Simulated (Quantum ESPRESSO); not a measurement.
# How volume moves the moments of MnH2O2 (Pyrochroite)

Aim: follow moments and order energies of MnH2O2 (Pyrochroite) with volume.

Method: PBE with U = 4 eV on Mn d (ortho-atomic projectors); plane waves with GBRV 1.5 PBE potentials, no spin-orbit coupling, in Quantum ESPRESSO 7.5.

Most raw output is cut from this account.

### 1. Starting point

It takes space group P-3m1 (No. 164, trigonal). Conventional cell: a = 3.250 Å, b = 3.250 Å, c = 4.480 Å, α = 90.00°, β = 90.00°, γ = 120.00°. Nearest to Mn lie 6 O at 2.13 Å. Nearest to H lie 1 O at 0.99 Å. Nearest to O lie 1 H at 0.99 Å and 3 Mn at 2.13 Å. Farther neighbours and most contacts between anions are not listed.

Structure file:

```cif
data_structure
_symmetry_space_group_name_H-M 'P 1'
_symmetry_Int_Tables_number 1
_cell_length_a 3.2500
_cell_length_b 3.2500
_cell_length_c 4.4800
_cell_angle_alpha 90.000
_cell_angle_beta 90.000
_cell_angle_gamma 120.000
_cell_volume 40.98
loop_
_atom_site_label
_atom_site_type_symbol
_atom_site_fract_x
_atom_site_fract_y
_atom_site_fract_z
_atom_site_occupancy
Mn1 Mn 0.00000 0.00000 0.00000 1
H2 H 0.33333 0.66667 0.44600 1
H3 H 0.66667 0.33333 0.55400 1
O4 O 0.33333 0.66667 0.22600 1
O5 O 0.66667 0.33333 0.77400 1
```

The cell comes from the Crystallography Open Database.

### 2. Volume 0.92, ferro +

All lengths scale alike; the factor is that of the volume. Atoms keep their fractional places. Seeded atoms are those given a starting moment.

pw.in

```
&CONTROL
  calculation = 'scf'
  prefix = 'pwscf'
  outdir = './tmp'
  pseudo_dir = './pseudo'
  disk_io = 'nowf'
  tprnfor = .true.
  tstress = .true.
/
&SYSTEM
  ibrav = 0
  celldm(1) = 8
  nat = 5
  ntyp = 3
  ecutwfc = 40
  ecutrho = 280
  nbnd = 25
  occupations = 'smearing'
  smearing = 'fd'
  degauss = 0.00367493
  nspin = 2
  starting_magnetization(1) = 0.3
  starting_magnetization(2) = 0
  starting_magnetization(3) = 0
/
&ELECTRONS
  conv_thr = 1d-08
  electron_maxstep = 150
  mixing_beta = 0.3
/
ATOMIC_SPECIES
Mn     54.9380 mn_pbe_v1.5.uspp.F.UPF
H       1.0080 h_pbe_v1.4.uspp.F.UPF
O      15.9990 o_pbe_v1.2.uspp.F.UPF
CELL_PARAMETERS alat
   0.7466576460786    0.0000000000000    0.0000000000000
  -0.3733288230405    0.6466244894335    0.0000000000000
   0.0000000000000    0.0000000000000    1.0292388475178
ATOMIC_POSITIONS crystal
Mn      0.0000000000    0.0000000000    0.0000000000
H       0.3333333333    0.6666666667    0.4460000000
H       0.6666666667    0.3333333333    0.5540000000
O       0.3333333333    0.6666666667    0.2260000000
O       0.6666666667    0.3333333333    0.7740000000
K_POINTS automatic
8 8 8 0 0 0
HUBBARD {ortho-atomic}
U Mn-3d 4.0000
```

Command:

```console
$ OMP_NUM_THREADS=1 mpirun -n 2 pw.x -nk 2 -in pw.in > pw.out
```

Wall time 24 s (2 MPI ranks of Intel Xeon 6975P-C (Granite Rapids), shared host); peak memory 0.28 GiB.

Spin moment in the atom's sphere by atom:

```tsv
atom	spin moment in the atom's sphere (μB)
Mn1	4.13
H2	0.00
H3	0.00
O4	0.04
O5	0.04
```

Read from the output:

* smearing term TS: 5.04e-9 eV
* pressure: 32.53 GPa
* magnetization: 5 μB
* absolute magnetization: 5 μB
* final state: ferromagnetic

### 3. Volume 0.92, antiferro q=(0,1/2,1/2) +-

The wavevector q is in fractions of the reciprocal vectors of the crystal's primitive cell, as the cells of these inputs are built from it; moments change sign between cells as cos(2π q·R).

pw.in

```
&CONTROL
  calculation = 'scf'
  prefix = 'pwscf'
  outdir = './tmp'
  pseudo_dir = './pseudo'
  disk_io = 'nowf'
  tprnfor = .true.
  tstress = .true.
/
&SYSTEM
  ibrav = 0
  celldm(1) = 8
  nat = 10
  ntyp = 4
  ecutwfc = 40
  ecutrho = 280
  nbnd = 41
  occupations = 'smearing'
  smearing = 'fd'
  degauss = 0.00367493
  nspin = 2
  starting_magnetization(1) = 0.3
  starting_magnetization(2) = -0.3
  starting_magnetization(3) = 0
  starting_magnetization(4) = 0
/
&ELECTRONS
  conv_thr = 2d-08
  electron_maxstep = 150
  mixing_beta = 0.3
/
ATOMIC_SPECIES
Mn1    54.9380 mn_pbe_v1.5.uspp.F.UPF
Mn2    54.9380 mn_pbe_v1.5.uspp.F.UPF
H       1.0080 h_pbe_v1.4.uspp.F.UPF
O      15.9990 o_pbe_v1.2.uspp.F.UPF
CELL_PARAMETERS alat
   0.7466576460786    0.0000000000000    0.0000000000000
  -0.7466576460786    1.2932489788694    0.0000000000000
  -0.3733288230405    0.6466244894335    1.0292388475178
ATOMIC_POSITIONS crystal
Mn1     0.0000000000    0.0000000000    0.0000000000
Mn2     0.0000000000    0.5000000000    0.0000000000
H       0.3333333333    0.1103333333    0.4460000000
H       0.3333333333    0.6103333333    0.4460000000
H       0.6666666667    0.8896666666    0.5540000000
H       0.6666666667    0.3896666666    0.5540000000
O       0.3333333333    0.2203333334    0.2260000000
O       0.3333333333    0.7203333333    0.2260000000
O       0.6666666667    0.7796666666    0.7740000000
O       0.6666666667    0.2796666666    0.7740000000
K_POINTS automatic
8 4 8 0 0 0
HUBBARD {ortho-atomic}
U Mn1-3d 4.0000
U Mn2-3d 4.0000
```

Elapsed: 2.5 min, on 2 MPI ranks; peak memory 0.55 GiB.

Spin moment in the atom's sphere by atom:

```tsv
atom	spin moment in the atom's sphere (μB)
Mn1	4.12
Mn2	-4.12
H3	0.00
H4	0.00
H5	0.00
H6	0.00
O7	-0.01
O8	0.01
O9	-0.01
O10	0.01
```

Numbers from this step:

```yaml
smearing_term_ts: 3.83e-10 eV
pressure: 32.15 GPa
magnetization: 0 μB
absolute_magnetization: 9.631 μB
final_state: antiferromagnetic
```

### 4. Volume 0.92, no spin polarisation

pw.in

```
&CONTROL
  calculation = 'scf'
  prefix = 'pwscf'
  outdir = './tmp'
  pseudo_dir = './pseudo'
  disk_io = 'nowf'
  tprnfor = .true.
  tstress = .true.
/
&SYSTEM
  ibrav = 0
  celldm(1) = 8
  nat = 5
  ntyp = 3
  ecutwfc = 40
  ecutrho = 280
  nbnd = 23
  occupations = 'smearing'
  smearing = 'fd'
  degauss = 0.00367493
/
&ELECTRONS
  conv_thr = 1d-08
  electron_maxstep = 150
  mixing_beta = 0.3
/
ATOMIC_SPECIES
Mn     54.9380 mn_pbe_v1.5.uspp.F.UPF
H       1.0080 h_pbe_v1.4.uspp.F.UPF
O      15.9990 o_pbe_v1.2.uspp.F.UPF
CELL_PARAMETERS alat
   0.7466576460786    0.0000000000000    0.0000000000000
  -0.3733288230405    0.6466244894335    0.0000000000000
   0.0000000000000    0.0000000000000    1.0292388475178
ATOMIC_POSITIONS crystal
Mn      0.0000000000    0.0000000000    0.0000000000
H       0.3333333333    0.6666666667    0.4460000000
H       0.6666666667    0.3333333333    0.5540000000
O       0.3333333333    0.6666666667    0.2260000000
O       0.6666666667    0.3333333333    0.7740000000
K_POINTS automatic
8 8 8 0 0 0
HUBBARD {ortho-atomic}
U Mn-3d 4.0000
```

Run time: 15 s. Hardware: 2 MPI ranks; peak memory 0.23 GiB.

Numbers from this step:

| Quantity | Value |
| --- | --- |
| smearing term TS | 0.08372 eV |
| pressure | 4.043 GPa |
| final state | non-magnetic (no spin polarisation) |

### 5. Volume 1.08, ferro +

pw.in, as its differences from that of step 4:

```diff
@@ -16,3 +16,3 @@
   ecutrho = 280
-  nbnd = 23
+  nbnd = 25
   occupations = 'smearing'
@@ -20,2 +20,6 @@
   degauss = 0.00367493
+  nspin = 2
+  starting_magnetization(1) = 0.3
+  starting_magnetization(2) = 0
+  starting_magnetization(3) = 0
 /
@@ -31,5 +35,5 @@
 CELL_PARAMETERS alat
-   0.7466576460786    0.0000000000000    0.0000000000000
-  -0.3733288230405    0.6466244894335    0.0000000000000
-   0.0000000000000    0.0000000000000    1.0292388475178
+   0.7876503908610    0.0000000000000    0.0000000000000
+  -0.3938251954305    0.6821252477862    0.0000000000000
+   0.0000000000000    0.0000000000000    1.0857457695567
 ATOMIC_POSITIONS crystal
```

Elapsed: 27 s, on 2 MPI ranks; peak memory 0.31 GiB.

Read from the output:

| Property | Result |
| --- | --- |
| smearing term TS | 8.24e-9 eV |
| pressure | 3.149 GPa |
| magnetization | 5 μB |
| absolute magnetization | 5 μB |
| final state | ferromagnetic |
| largest moment | 4.274 μB |

### 6. All points

The runs not shown differ from these in the moved quantity alone.

States, by row:

```tsv
volume	ferro +	antiferro q=(0,1/2,1/2) +-	no spin polarisation
0.92	ferromagnetic	antiferromagnetic	non-magnetic
0.96	ferromagnetic	antiferromagnetic	non-magnetic
1	ferromagnetic	antiferromagnetic	non-magnetic
1.04	ferromagnetic	antiferromagnetic	non-magnetic
1.08	ferromagnetic	antiferromagnetic	non-magnetic
```

The largest site moment by volume:

```tsv
volume (factor)	ferro + (μB)	antiferro q=(0,1/2,1/2) +- (μB)
0.9200	4.13	4.12
0.9600	4.17	4.16
1.0000	4.21	4.20
1.0400	4.24	4.23
1.0800	4.27	4.27
```

Energy less that of the parallel start against volume; values in meV a seeded atom:

```tsv
volume (factor)	antiferro q=(0,1/2,1/2) +-	no spin polarisation
0.9200	-17.5	3526
0.9600	-13.7	3799
1.0000	-10.7	4043
1.0400	-8.31	4260
1.0800	-6.93	4457
```

Table of energy over the lowest by volume; values in meV an atom:

```tsv
volume (factor)	ferro +	antiferro q=(0,1/2,1/2) +-	no spin polarisation
0.9200	134	130	839
0.9600	76.7	74.0	836
1.0000	37.7	35.6	846
1.0400	13.3	11.7	865
1.0800	1.39	0	893
```

### 7. Results

- moment, parallel start: 4.13 to 4.27 μB
- states met from these starts: antiferromagnetic and ferromagnetic

In words: The moment of the parallel start goes from 4.13 μB at 0.92 to 4.27 μB at 1.08. The net moment of the cell goes from 5 to 5 μB. The radius of the spheres follows the nearest distance, so part of the change of the site moments is the spheres'. The largest moment of the start antiferro q=(0,1/2,1/2) +- lies between 4.12 and 4.27 μB. The start antiferro q=(0,1/2,1/2) +- lies under the parallel one at every finished point, by 6.93 to 17.5 meV a seeded atom.

[Logs and program files are shortened in this print: banners, set-up blocks, solver, clock and traceback lines can be left out without a mark of their own.]

[Logs are printed without paths, hosts, clocks, repeated set-up lines and the standing remarks that a program may print on its own settings, such as how far it seeks lower states.]

[Hosts, paths, dates, database ids (printed as entryN), source tags and the programs' standing remarks are cut or masked in the printed files.]

[Where a cell is said to come from a database of computed structures, the database is the Materials Project.]
